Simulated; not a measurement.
# Mn3ZnN: parallel and opposed starts

Does Mn3ZnN prefer parallel or opposed moments?

Method: PBEsol; plane-wave spin-polarised DFT, collinear, default PAW files, self-consistent single point.

### 1. The starting structure

It takes space group Pm-3m (No. 221, cubic). The conventional cell has a = 3.902 Å, b = 3.902 Å, c = 3.902 Å, α = 90.00°, β = 90.00°, γ = 90.00°. Nearest to Mn lie 2 N at 1.95 Å. Nearest to Zn lie 12 Mn at 2.76 Å. Nearest to N lie 6 Mn at 1.95 Å. Farther neighbours and most contacts between anions are not listed.

### 2. Start 1: ferro +++

The density is converged from the given moments; the state reached depends on that start.

All moments start parallel, the simplest order.

File input.yaml:

```yaml
crystal:
  lattice:
    - [3.902, 0.0, 0.0]
    - [0.0, 3.902, 0.0]
    - [0.0, 0.0, 3.902]
  atoms:
    - { symbol: Mn, position: [0.0, 0.5, 0.5], spin: 3.5 }
    - { symbol: Mn, position: [0.5, 0.0, 0.5], spin: 3.5 }
    - { symbol: Mn, position: [0.5, 0.5, 0.0], spin: 3.5 }
    - { symbol: Zn, position: [0.0, 0.0, 0.0] }
    - { symbol: "N", position: [0.5, 0.5, 0.5] }
magnetization:
  spin_polarized: true
kpoints:
  mp_grid: { grid: [10, 10, 10] }
hamiltonian:
  xc: pbesol
scf:
  occupations: { method: fermi_dirac, width: 0.05 }
  lower_state_search: "off"
checkpoint:
  write: ground.run
  compress: false
  write_wavefunctions: false
  write_every: 100000
output:
  write_density: true
  write_potential: true
  elf: true
  volumetric_format: npy
```

Run with:

```console
$ dft run input.yaml --threads 8 --pin off --max-ram 15360MiB --backend cpu --events-out ev --progress --plain --runs-dir out
```

Numbers of over 12 decimals in the logs are rounded to 6 here.

Output:

```text
Engine: dft, aarch64-unknown-linux-gnu
Pseudopotentials: kind: paw
Pseudopotential: Mn, paw, valence charge 15, recommended cutoff 420 eV (normal), Mn.paw
Pseudopotential: Zn, paw, valence charge 12, recommended cutoff 420 eV (normal), Zn.paw
Pseudopotential: N, paw, valence charge 5, recommended cutoff 420 eV (normal), N.paw
Functional definition: PBEsol
  exchange = pbesol_x
  correlation = pbesol_c
Crystal: 5 atoms, lattice volume = 59.410 Å³
Basis set: ecut = 420 eV, 1189 PW (Γ)
Bands: 44, of which v1, the nominal top of the filled ones, is band 31 counted from 1 (30 counted from 0)
Symmetry: 48 space group operations
Space group: Pm-3m (ITA 221), of the structure as read, at distance tolerance 3.9e-5 Å
Magnetic group: BNS 221.92 (UNI 1594), of the structure as read, at distance tolerance 3.9e-5 Å
k-points: 56 of 1000
Non-local potential: Mn, projectors of the file, l = 0: 3, l = 1: 2, l = 2: 3, l = 3: 1
Non-local potential: Zn, projectors of the file, l = 0: 2, l = 1: 2, l = 2: 3, l = 3: 1
Non-local potential: N, projectors of the file, l = 0: 2, l = 1: 2, l = 2: 1
PAW form: soft (Blöchl's): semilocal exchange-correlation on the pseudo side does not see the compensation charge
PAW frozen core: Mn, regenerated for the run's functional, and the local potential with it (the file was generated under x = pbe(κ = 0.804, μ = 0.219515), c = pbe(β = 0.066725))
PAW frozen core: Zn, regenerated for the run's functional, and the local potential with it (the file was generated under x = pbe(κ = 0.804, μ = 0.219515), c = pbe(β = 0.066725))
PAW frozen core: N, regenerated for the run's functional, and the local potential with it (the file was generated under x = pbe(κ = 0.804, μ = 0.219515), c = pbe(β = 0.066725))
PAW one-centre angular grid: Mn, 590 points (default); XC on 64 Gauss nodes
PAW one-centre angular grid: Zn, 590 points (default); XC on 64 Gauss nodes
PAW one-centre angular grid: N, 110 points (default); XC on 64 Gauss nodes
Initial density: superposition of atomic densities (chi_scale 0.1, normalization cell, long waves kept (reshape's long-wave potential 0.02 eV rms))
Starting moments: Σ|m| = 10.5 μB on 3 of 5 sites
Initial wavefunctions: pseudopotential atomic-orbital guess
Functional: x = pbesol(κ = 0.804, μ = 0.123457), c = pbesol(β = 0.046)
SCF iter   1: F=—  HF=-15267.060509 eV  |F-HF|=—  |Δ(HF+E_count)|=         —  Δρ=5.23e-2 (↑4.29e-2 ↓5.23e-2)  dr2=3.93e0  dr2_m=2.57e-1  M=8.870 μB ∫|m|=9.354 μB  β_m=0.30  ethr=3.10e-3  ⟨swp⟩=6.3  Hψ=16763  notcnv=0  defer=2
preconditioner: auto → Kerker (q_TF=auto, 2.748 Å⁻¹)  [metal: Δε(μ)=0.010 eV  Ē_g=8.846 eV  σ=0.050 eV  W_gap=0.05  n_scr=18 (ndim 8)  ℏωp=29.7 eV  f_vac=0.000  D(μ)=3.77/eV (n_scr^D=32)]
spin=Collinear: Kerker preconditioning applied to the charge; magnetization (m = ρ↑ − ρ↓) channel mixes plain (no charge-response kernel on spin).
SCF iter   2: F=—  HF=-15266.500993 eV  |F-HF|=—  |Δ(HF+E_count)|=   5.60e-1  Δρ=2.71e-2 (↑2.48e-2 ↓2.71e-2)  dr2=4.96e-1  dr2_m=2.49e-1  M=8.825 μB ∫|m|=9.337 μB  β_m=0.30  ethr=3.10e-3  ⟨swp⟩=3.3  Hψ=9106  notcnv=0  defer=393
Mixer restart at iter 2: flushing history
spin-set hold released at iteration 2 (the charge has settled, or the pull on large starting moments outlasts its swing): the magnetisation degrees of freedom join the quasi-Newton model from the next iteration; the mixer history was flushed
SCF iter   3: F=—  HF=-15266.492223 eV  |F-HF|=—  |Δ(HF+E_count)|=   8.77e-3  Δρ=2.13e-2 (↑2.13e-2 ↓2.01e-2)  dr2=2.28e-1  dr2_m=1.82e-1  M=8.696 μB ∫|m|=9.231 μB  β_m=0.65  ethr=8.01e-4  ⟨swp⟩=2.0  Hψ=6640  notcnv=0  defer=389
SCF iter   4: F=—  HF=-15266.531921 eV  |F-HF|=—  |Δ(HF+E_count)|=   3.97e-2  Δρ=1.17e-2 (↑4.62e-3 ↓1.17e-2)  dr2=8.61e-2  dr2_m=2.14e-2  M=8.224 μB ∫|m|=8.843 μB  β_m=0.63  ethr=3.69e-4  ⟨swp⟩=3.0  Hψ=9070  notcnv=0  defer=389
SCF iter   5: F=—  HF=-15266.526642 eV  |F-HF|=—  |Δ(HF+E_count)|=   5.28e-3  Δρ=1.05e-2 (↑1.05e-2 ↓4.49e-3)  dr2=2.34e-2  dr2_m=2.74e-2  M=7.954 μB ∫|m|=8.585 μB  β_m=0.81  ethr=1.39e-4  ⟨swp⟩=3.2  Hψ=9247  notcnv=0  defer=389
SCF iter   6: F=—  HF=-15266.545870 eV  |F-HF|=—  |Δ(HF+E_count)|=   1.92e-2  Δρ=5.35e-3 (↑4.75e-3 ↓5.35e-3)  dr2=1.06e-2  dr2_m=9.53e-3  M=7.518 μB ∫|m|=8.159 μB  β_m=0.86  ethr=3.77e-5  ⟨swp⟩=2.4  Hψ=8660  notcnv=0  defer=389
SCF iter   7: F=—  HF=-15266.555278 eV  |F-HF|=—  |Δ(HF+E_count)|=   9.41e-3  Δρ=4.08e-3 (↑2.35e-3 ↓4.08e-3)  dr2=1.43e-2  dr2_m=2.02e-3  M=7.174 μB ∫|m|=7.823 μB  β_m=0.80  ethr=1.71e-5  ⟨swp⟩=2.6  Hψ=9053  notcnv=0  defer=394
SCF iter   8: F=—  HF=-15266.550671 eV  |F-HF|=—  |Δ(HF+E_count)|=   4.61e-3  Δρ=1.83e-3 (↑1.40e-3 ↓1.83e-3)  dr2=2.33e-3  dr2_m=4.03e-4  M=7.028 μB ∫|m|=7.673 μB  β_m=0.78  ethr=1.71e-5  ⟨swp⟩=2.0  Hψ=8284  notcnv=0  defer=396
SCF iter   9: F=—  HF=-15266.550718 eV  |F-HF|=—  |Δ(HF+E_count)|=   4.68e-5  Δρ=1.76e-3 (↑1.76e-3 ↓7.11e-4)  dr2=9.19e-4  dr2_m=7.28e-4  M=6.949 μB ∫|m|=7.595 μB  β_m=0.89  ethr=3.76e-6  ⟨swp⟩=2.0  Hψ=7207  notcnv=0  defer=396
SCF iter  10: F=—  HF=-15266.551193 eV  |F-HF|=—  |Δ(HF+E_count)|=   4.76e-4  Δρ=4.75e-4 (↑4.75e-4 ↓1.78e-4)  dr2=1.82e-4  dr2_m=3.66e-5  M=6.783 μB ∫|m|=7.430 μB  β_m=0.95  ethr=1.48e-6  ⟨swp⟩=2.2  Hψ=7945  notcnv=0  defer=396
SCF iter  11: F=—  HF=-15266.551167 eV  |F-HF|=—  |Δ(HF+E_count)|=   2.58e-5  Δρ=1.20e-4 (↑7.78e-5 ↓1.20e-4)  dr2=1.34e-5  dr2_m=1.52e-6  M=6.750 μB ∫|m|=7.397 μB  β_m=0.97  ethr=2.94e-7  ⟨swp⟩=2.0  Hψ=6757  notcnv=0  defer=396
SCF iter  12: F=—  HF=-15266.551166 eV  |F-HF|=—  |Δ(HF+E_count)|=   1.07e-6  Δρ=3.69e-5 (↑3.69e-5 ↓2.70e-5)  dr2=1.85e-6  dr2_m=1.25e-7  M=6.760 μB ∫|m|=7.407 μB  β_m=0.91  ethr=2.17e-8  ⟨swp⟩=2.5  Hψ=7526  notcnv=0  defer=396
SCF iter  13: F=-15266.551166 eV  HF=-15266.551166 eV  |F-HF|=7.16e-9  |Δ(HF+E_count)|=   5.35e-7  Δρ=5.67e-6 (↑5.67e-6 ↓4.72e-6)  dr2=2.66e-8  dr2_m=7.11e-9  M=6.759 μB ∫|m|=7.406 μB  ethr=1.61e-10  ⟨swp⟩=7.2  Hψ=19044  notcnv=0
SCF 1 converged in 13 iterations: F = -15266.551166 eV  dr2 = 2.66e-8
  greatest PAW one-centre occupation: 1.001 electrons in one spin orbital (limit 2), on the Mn atom at site 0 (counted from 0), in its partial waves of l = 1
SCF converged after 13 iterations
Magnetization: 6.7586 μB (34.3793 up, 27.6207 down)
Absolute magnetization: 7.4044 μB (∫|ρ↑−ρ↓|, with the PAW one-centre terms)
Spin contamination: 0.1275 ħ² per cell (⟨S²⟩ above its minimum at these occupations)
Per-site moments (μB) at R_I (Å): [(2.034137, 0.804788), (2.034137, 0.804788), (2.034137, 0.804788), (-0.085512, 1.138141), (-0.118177, 0.804788)]
Free energy (F): -15266.551166 eV
Harris-Foulkes:  -15266.551166 eV  (|F-HF|=7.16e-9)
Internal energy: -15266.498845 eV  (E = F + TS)
E sigma→0 (E₀):  -15266.525005 eV
Entropy (-TS):   -0.052321 eV (-10.464 meV/atom)
Fermi energy:    14.904284 eV
--- Per-component energies (eV) ---
  E_band       = -592.855663
  E_kinetic    = 1177.633437
  E_local      = -7290.416676  (includes V_loc(G=0)·N_el)
  E_nonlocal   = 1389.437412
  E_hartree    = 3000.546301
  E_xc         = -533.980826
  E_vxc        = -564.048167  (∫ρ·V_xc dr)
  E_paw        = -5723.385060  (= ΣΔE_a)
  E_vpaw       = -1306.547896  (= ΣTr[D̂ρ^β])
  E_aug_tail   = -0.000162  (compensation charges beyond the density's cutoff)
  E_ewald      = -7287.667677
  E_core_change = 1.334405  (= ΣΔE_core)
  E_smearing   = -0.052321  (= −TS)
  E_closure    = -0.000000  (closes the sum)
  Σ components = -15266.551166   (vs F -15266.551166, Δ=0.00e0)
--- Band table (eV; the first three rows and the last of 112) ---
  k-point 0 ↑: bands = [... 27 lower, 13.6235, 13.6235, 13.6235, 13.7324, 13.7324, 14.6919, 14.7647, 14.7647, ... 9 higher]
  k-point 1 ↑: bands = [... 27 lower, 13.5917, 13.5917, 13.6029, 13.7320, 13.7886, 14.6459, 14.7566, 14.7566, ... 9 higher]
  k-point 2 ↑: bands = [... 27 lower, 13.5347, 13.5347, 13.5477, 13.7294, 13.7322, 14.5123, 14.7373, 14.7373, ... 9 higher]
  k-point 55 ↓: bands = [... 27 lower, 14.5582, 14.8155, 14.8155, 14.8155, 16.4495, 16.4495, 16.9479, 16.9479, ... 9 higher]
```

The job ended after 4.2 s (8 threads of Arm Neoverse V1, shared host; peak memory 0.58 GiB).

The column dr2 measures how far the density is from self-consistency, as an energy; F and HF (Harris–Foulkes) agree once it is small.

Site moment by atom:

| atom | site moment (μB) |
| --- | --- |
| Mn1 | 2.03 |
| Mn2 | 2.03 |
| Mn3 | 2.03 |
| Zn4 | -0.09 |
| N5 | -0.12 |

The run ends ferromagnetic, with moments up to 2.03 μB.

Spin density in the ac plane at fractional y = 0.500, with atoms of Mn and N within 0.2 Å of it.

Values in e/Å³, 14 rows by 14 columns, each cell a mean:
```
 0.0  0.0  0.0  0.1  0.2  0.9  2.1  2.8  1.8  0.5  0.1  0.0  0.0  0.0
 0.0  0.0  0.0  0.0  0.1  0.3  0.7  0.9  0.6  0.2  0.1  0.0  0.0  0.0
 0.0  0.0  0.0  0.0  0.0  0.1  0.1  0.2  0.1  0.1  0.0  0.0  0.0  0.0
 0.2  0.1  0.1  0.0  0.0  0.0  0.0  0.0  0.0  0.0  0.0  0.0  0.1  0.1
 0.7  0.5  0.2  0.0  0.0  0.0  0.0  0.0  0.0  0.0  0.0  0.1  0.2  0.5
 2.7  1.4  0.4  0.1  0.0 -0.1 -0.1 -0.1 -0.1  0.0  0.0  0.1  0.6  1.8
 4.3  2.2  0.5  0.1  0.0 -0.1 -0.1 -0.1 -0.1  0.0  0.0  0.2  0.9  2.8
 3.2  1.7  0.4  0.1  0.0 -0.1 -0.1 -0.1 -0.1  0.0  0.0  0.1  0.7  2.1
 1.2  0.7  0.2  0.1  0.0  0.0 -0.1 -0.1 -0.1  0.0  0.0  0.1  0.3  0.9
 0.3  0.2  0.1  0.0  0.0  0.0  0.0  0.0  0.0  0.0  0.0  0.0  0.1  0.2
 0.1  0.0  0.0  0.0  0.0  0.1  0.1  0.1  0.1  0.0  0.0  0.0  0.0  0.1
 0.0  0.0  0.0  0.0  0.1  0.2  0.4  0.5  0.4  0.2  0.1  0.0  0.0  0.0
 0.0  0.0  0.0  0.0  0.2  0.7  1.7  2.2  1.4  0.5  0.1  0.0  0.0  0.0
 0.0  0.0  0.0  0.1  0.3  1.2  3.2  4.3  2.7  0.7  0.2  0.0  0.0  0.0
```
Columns run along a (3.9 Å), rows up along c (3.9 Å). Atoms in or near the plane, at fractional coordinates: Mn at (0.00, 0.50), Mn at (0.50, 0.00), N at (0.50, 0.50).

Valence density in the ac plane at fractional y = 0.500, with atoms of Mn and N within 0.2 Å of it. It is the smooth field of the valence electrons, not physical close to the nuclei.

Values in e/Å³, 14 rows by 14 columns, each cell a mean:
```
 0  0  0  0  1  5 14 18 11  3  1  0  0  0
 0  0  0  0  1  2  5  7  4  1  0  0  0  0
 0  0  0  0  0  1  1  1  1  0  0  0  0  0
 1  1  0  0  0  1  1  1  1  0  0  0  0  1
 4  3  1  0  1  1  1  2  1  1  0  0  1  3
16  9  3  1  1  2  3  3  3  1  1  1  4 11
25 15  4  1  1  2  3  4  3  2  1  1  7 18
19 11  3  1  1  2  3  3  3  1  1  1  5 14
 7  4  1  1  1  1  2  2  2  1  1  1  2  5
 1  1  0  0  0  1  1  1  1  1  0  0  1  1
 0  0  0  0  0  1  1  1  1  0  0  0  0  0
 0  0  0  0  0  1  3  4  3  1  0  0  0  0
 0  0  0  0  1  4 11 15  9  3  1  0  0  0
 0  0  0  0  1  7 19 25 16  4  1  0  0  0
```
Columns run along a (3.9 Å), rows up along c (3.9 Å). Atoms in or near the plane, at fractional coordinates: Mn at (0.00, 0.50), Mn at (0.50, 0.00), N at (0.50, 0.50).

ELF in the ac plane at fractional y = 0.500, with atoms of Mn and N within 0.2 Å of it. It is the smooth field of the valence electrons, not physical close to the nuclei.

Values, 14 rows by 14 columns, each cell a mean:
```
0.33 0.33 0.26 0.18 0.26 0.55 0.76 0.83 0.73 0.45 0.21 0.19 0.29 0.33
0.28 0.30 0.28 0.20 0.19 0.35 0.52 0.58 0.49 0.29 0.17 0.23 0.30 0.29
0.18 0.20 0.24 0.23 0.17 0.17 0.21 0.23 0.20 0.16 0.19 0.24 0.23 0.19
0.22 0.20 0.17 0.20 0.28 0.36 0.42 0.44 0.41 0.34 0.26 0.19 0.17 0.21
0.50 0.42 0.22 0.18 0.43 0.69 0.75 0.75 0.75 0.63 0.34 0.16 0.29 0.45
0.79 0.69 0.37 0.20 0.54 0.77 0.60 0.46 0.66 0.75 0.41 0.20 0.49 0.73
0.89 0.79 0.45 0.22 0.58 0.73 0.34 0.10 0.46 0.75 0.44 0.23 0.58 0.83
0.83 0.73 0.40 0.20 0.55 0.76 0.53 0.34 0.60 0.75 0.42 0.21 0.52 0.76
0.61 0.52 0.27 0.18 0.47 0.75 0.76 0.73 0.77 0.69 0.36 0.17 0.35 0.55
0.29 0.24 0.17 0.19 0.33 0.47 0.55 0.58 0.54 0.43 0.28 0.17 0.19 0.26
0.17 0.18 0.21 0.23 0.19 0.18 0.20 0.22 0.20 0.18 0.20 0.23 0.20 0.18
0.25 0.27 0.28 0.21 0.17 0.27 0.40 0.45 0.37 0.22 0.17 0.24 0.28 0.26
0.33 0.32 0.27 0.18 0.24 0.52 0.73 0.79 0.69 0.42 0.20 0.20 0.30 0.33
0.35 0.33 0.25 0.17 0.29 0.61 0.83 0.89 0.79 0.50 0.22 0.18 0.28 0.33
```
Columns run along a (3.9 Å), rows up along c (3.9 Å). Atoms in or near the plane, at fractional coordinates: Mn at (0.00, 0.50), Mn at (0.50, 0.00), N at (0.50, 0.50).

### 3. Run 2 (antiferro q=(0,0,1/2) +−+−+−)

Wavevectors q are in fractions of the reciprocal vectors of the first cell as typed.

Opposed moments come next; the k mesh has the same density, so that energies compare.

The cell is doubled to 10 atoms to hold this order.

input.yaml, the sections that differ from step 2:

```yaml
crystal:
  lattice:
    - [3.902, 0.0, 0.0]
    - [0.0, 3.902, 0.0]
    - [0.0, 0.0, 7.804]
  atoms:
    - { symbol: Mn, position: [0.0, 0.5, 0.25], spin: 3.5 }
    - { symbol: Mn, position: [0.0, 0.5, 0.75], spin: -3.5 }
    - { symbol: Mn, position: [0.5, 0.0, 0.25], spin: 3.5 }
    - { symbol: Mn, position: [0.5, 0.0, 0.75], spin: -3.5 }
    - { symbol: Mn, position: [0.5, 0.5, 0.0], spin: 3.5 }
    - { symbol: Mn, position: [0.5, 0.5, 0.5], spin: -3.5 }
    - { symbol: Zn, position: [0.0, 0.0, 0.0] }
    - { symbol: Zn, position: [0.0, 0.0, 0.5] }
    - { symbol: "N", position: [0.5, 0.5, 0.25] }
    - { symbol: "N", position: [0.5, 0.5, 0.75] }
kpoints:
  mp_grid: { grid: [10, 10, 5] }
# magnetization, hamiltonian, scf, checkpoint: as in step 2
# output: removed
```

Output:

```text
[...]
Crystal: 10 atoms, lattice volume = 118.821 Å³
Basis set: ecut = 420 eV, 2355 PW (Γ)
Bands: 87, of which v1, the nominal top of the filled ones, is band 62 counted from 1 (61 counted from 0)
Symmetry: 8 space group operations
[...]
k-points: 63 of 500 (time reversal used)
[...]
Starting moments: Σ|m| = 21 μB on 6 of 10 sites
Starting magnetic order: antiferromagnet; a translation exchanges its spin sublattices: spin-degenerate at every k-point
[...]
SCF iter   1: F=—  HF=-30534.110081 eV  |F-HF|=—  |Δ(HF+E_count)|=         —  Δρ=4.68e-2 (↑4.68e-2 ↓4.68e-2)  dr2=7.25e0  dr2_m=6.00e-1  M=0.000 μB ∫|m|=18.510 μB  β_m=0.30  ethr=3.10e-3  ⟨swp⟩=4.2  Hψ=17135  notcnv=0  defer=383
[...]
SCF iter  19: F=-30533.290603 eV  HF=-30533.290603 eV  |F-HF|=2.49e-9  |Δ(HF+E_count)|=   8.59e-9  Δρ=8.59e-7 (↑8.59e-7 ↓8.59e-7)  dr2=2.92e-9  dr2_m=3.55e-10  M=0.000 μB ∫|m|=16.085 μB  ethr=6.78e-11  ⟨swp⟩=1.1  Hψ=12203  notcnv=0
SCF 1 converged in 19 iterations: F = -30533.290603 eV  dr2 = 2.92e-9
[...]
SCF converged after 19 iterations
an eigenvalue changed by more than its tolerance at an iteration that met the thresholds in force, so the SCF went on 1 time: the last check found none over its tolerance
Magnetization: 0.0000 μB (62.0000 up, 62.0000 down)
Absolute magnetization: 16.0893 μB (∫|ρ↑−ρ↓|, with the PAW one-centre terms)
[...]
Per-site moments (μB) at R_I (Å): [(2.332904, 0.804788), (-2.332904, 0.804788), (2.332904, 0.804788), (-2.332904, 0.804788), (1.981130, 0.804788), (-1.981130, 0.804787), (-0.027518, 1.138141), (0.027518, 1.138141), (-0.061525, 0.804788), (0.061525, 0.804787)]
Free energy (F): -30533.290603 eV
[...]
Internal energy: -30533.208637 eV  (E = F + TS)
E sigma→0 (E₀):  -30533.249620 eV
Entropy (-TS):   -0.081966 eV (-8.197 meV/atom)
Fermi energy:    14.914201 eV
[...]
```

Wall time 20 s (8 threads); peak memory 1.2 GiB.

Site moment by atom:

| atom | site moment (μB) |
| --- | --- |
| Mn1 | 2.33 |
| Mn2 | -2.33 |
| Mn3 | 2.33 |
| Mn4 | -2.33 |
| Mn5 | 1.98 |
| Mn6 | -1.98 |
| Zn7 | -0.03 |
| Zn8 | 0.03 |
| N9 | -0.06 |
| N10 | 0.06 |

The run ends antiferromagnetic, with moments up to 2.33 μB, 18.8 meV an atom below the first run in free energy.

### 4. Order 3, typed as antiferro q=(0,1/2,1/2) +−+−+−

A self-consistent run from these starting moments shows which magnetic state they lead to.

The cell is doubled to 10 atoms to hold this order.

This run holds the same structure in another cell (b 3.902 → 7.804 Å, c 7.804 → 5.518 Å, α 90.0 → 45.0°).

input.yaml, the sections that differ from step 3:

```yaml
crystal:
  lattice:
    - [3.902, 0.0, 0.0]
    - [0.0, 7.804, 0.0]
    - [0.0, 3.902, 3.902]
  atoms:
    - { symbol: Mn, position: [0.0, 0.0, 0.5], spin: 3.5 }
    - { symbol: Mn, position: [0.0, 0.5, 0.5], spin: -3.5 }
    - { symbol: Mn, position: [0.5, 0.75, 0.5], spin: 3.5 }
    - { symbol: Mn, position: [0.5, 0.25, 0.5], spin: -3.5 }
    - { symbol: Mn, position: [0.5, 0.25, 0.0], spin: 3.5 }
    - { symbol: Mn, position: [0.5, 0.75, 0.0], spin: -3.5 }
    - { symbol: Zn, position: [0.0, 0.0, 0.0] }
    - { symbol: Zn, position: [0.0, 0.5, 0.0] }
    - { symbol: "N", position: [0.5, 0.0, 0.5] }
    - { symbol: "N", position: [0.5, 0.5, 0.5] }
kpoints:
  mp_grid: { grid: [10, 5, 10] }
# magnetization, hamiltonian, scf, checkpoint: as in step 3
```

Output:

```text
[...]
Crystal: 10 atoms, lattice volume = 118.821 Å³
Basis set: ecut = 420 eV, 2369 PW (Γ)
Bands: 87, of which v1, the nominal top of the filled ones, is band 62 counted from 1 (61 counted from 0)
Symmetry: 4 space group operations
[...]
k-points: 108 of 500 (time reversal used)
[...]
Starting moments: Σ|m| = 21 μB on 6 of 10 sites
[...]
Per-site moments (μB) at R_I (Å): [(2.404555, 0.804788), (-2.404555, 0.804788), (1.935581, 0.804788), (-1.935581, 0.804787), (1.935581, 0.804788), (-1.935581, 0.804788), (0.00394041, 1.138141), (-0.00394041, 1.138141), (-0.022915, 0.804788), (0.022915, 0.804787)]
Free energy (F): -30533.457149 eV
[...]
Internal energy: -30533.376881 eV  (E = F + TS)
E sigma→0 (E₀):  -30533.417015 eV
Entropy (-TS):   -0.080268 eV (-8.027 meV/atom)
Fermi energy:    14.911591 eV
[...]
[key lines of the parts left out:]
SCF converged after 15 iterations
Magnetization: 0.0000 μB (62.0000 up, 62.0000 down)
```

The job ended after 26 s (8 threads; peak memory 1.6 GiB; 3.4 min of CPU time).

Site moment by atom:

| atom | site moment (μB) |
| --- | --- |
| Mn1 | 2.40 |
| Mn2 | -2.40 |
| Mn3 | 1.94 |
| Mn4 | -1.94 |
| Mn5 | 1.94 |
| Mn6 | -1.94 |
| Zn7 | 0.00 |
| Zn8 | 0.00 |
| N9 | -0.02 |
| N10 | 0.02 |

The run ends antiferromagnetic, with moments up to 2.40 μB, 35.5 meV an atom below the first run in free energy.

### 5. Order 4, typed as antiferro q=(0,0,1/2) +−−++−

The cell is doubled to 10 atoms to hold this order.

input.yaml, the sections that differ from step 4:

```yaml
crystal:
  lattice:
    - [3.902, 0.0, 0.0]
    - [0.0, 3.902, 0.0]
    - [0.0, 0.0, 7.804]
  atoms:
    - { symbol: Mn, position: [0.0, 0.5, 0.25], spin: 3.5 }
    - { symbol: Mn, position: [0.0, 0.5, 0.75], spin: -3.5 }
    - { symbol: Mn, position: [0.5, 0.0, 0.25], spin: -3.5 }
    - { symbol: Mn, position: [0.5, 0.0, 0.75], spin: 3.5 }
    - { symbol: Mn, position: [0.5, 0.5, 0.0], spin: 3.5 }
    - { symbol: Mn, position: [0.5, 0.5, 0.5], spin: -3.5 }
    - { symbol: Zn, position: [0.0, 0.0, 0.0] }
    - { symbol: Zn, position: [0.0, 0.0, 0.5] }
    - { symbol: "N", position: [0.5, 0.5, 0.25] }
    - { symbol: "N", position: [0.5, 0.5, 0.75] }
kpoints:
  mp_grid: { grid: [10, 10, 5] }
# magnetization, hamiltonian, scf, checkpoint: as in step 4
```

Output:

```text
[...]
Crystal: 10 atoms, lattice volume = 118.821 Å³
Basis set: ecut = 420 eV, 2355 PW (Γ)
Bands: 87, of which v1, the nominal top of the filled ones, is band 62 counted from 1 (61 counted from 0)
Symmetry: 8 space group operations
[...]
k-points: 63 of 500 (time reversal used)
[...]
Starting moments: Σ|m| = 21 μB on 6 of 10 sites
[...]
Free energy (F): -30533.574606 eV
[...]
Internal energy: -30533.517455 eV  (E = F + TS)
E sigma→0 (E₀):  -30533.546031 eV
Entropy (-TS):   -0.057152 eV (-5.715 meV/atom)
Fermi energy:    14.971159 eV
[...]
[key lines of the parts left out:]
SCF converged after 16 iterations
Magnetization: 0.0000 μB (62.0000 up, 62.0000 down)
```

Elapsed: 17 s, on 8 threads; peak memory 1.2 GiB; 2.1 min of CPU time.

The run ends antiferromagnetic, with moments up to 2.37 μB, 47.2 meV an atom below the first run in free energy.

[end of part 1 of 2]

[Logs and program files are shortened in this print: banners, set-up blocks, solver, clock and traceback lines can be left out without a mark of their own.]

[Logs are printed without paths, hosts, clocks, repeated set-up lines and the standing remarks that a program may print on its own settings, such as how far it seeks lower states.]

[Hosts, paths, dates, database ids (printed as entryN), source tags and the programs' standing remarks are cut or masked in the printed files.]

[Where a cell is said to come from a database of computed structures, the database is the Materials Project.]
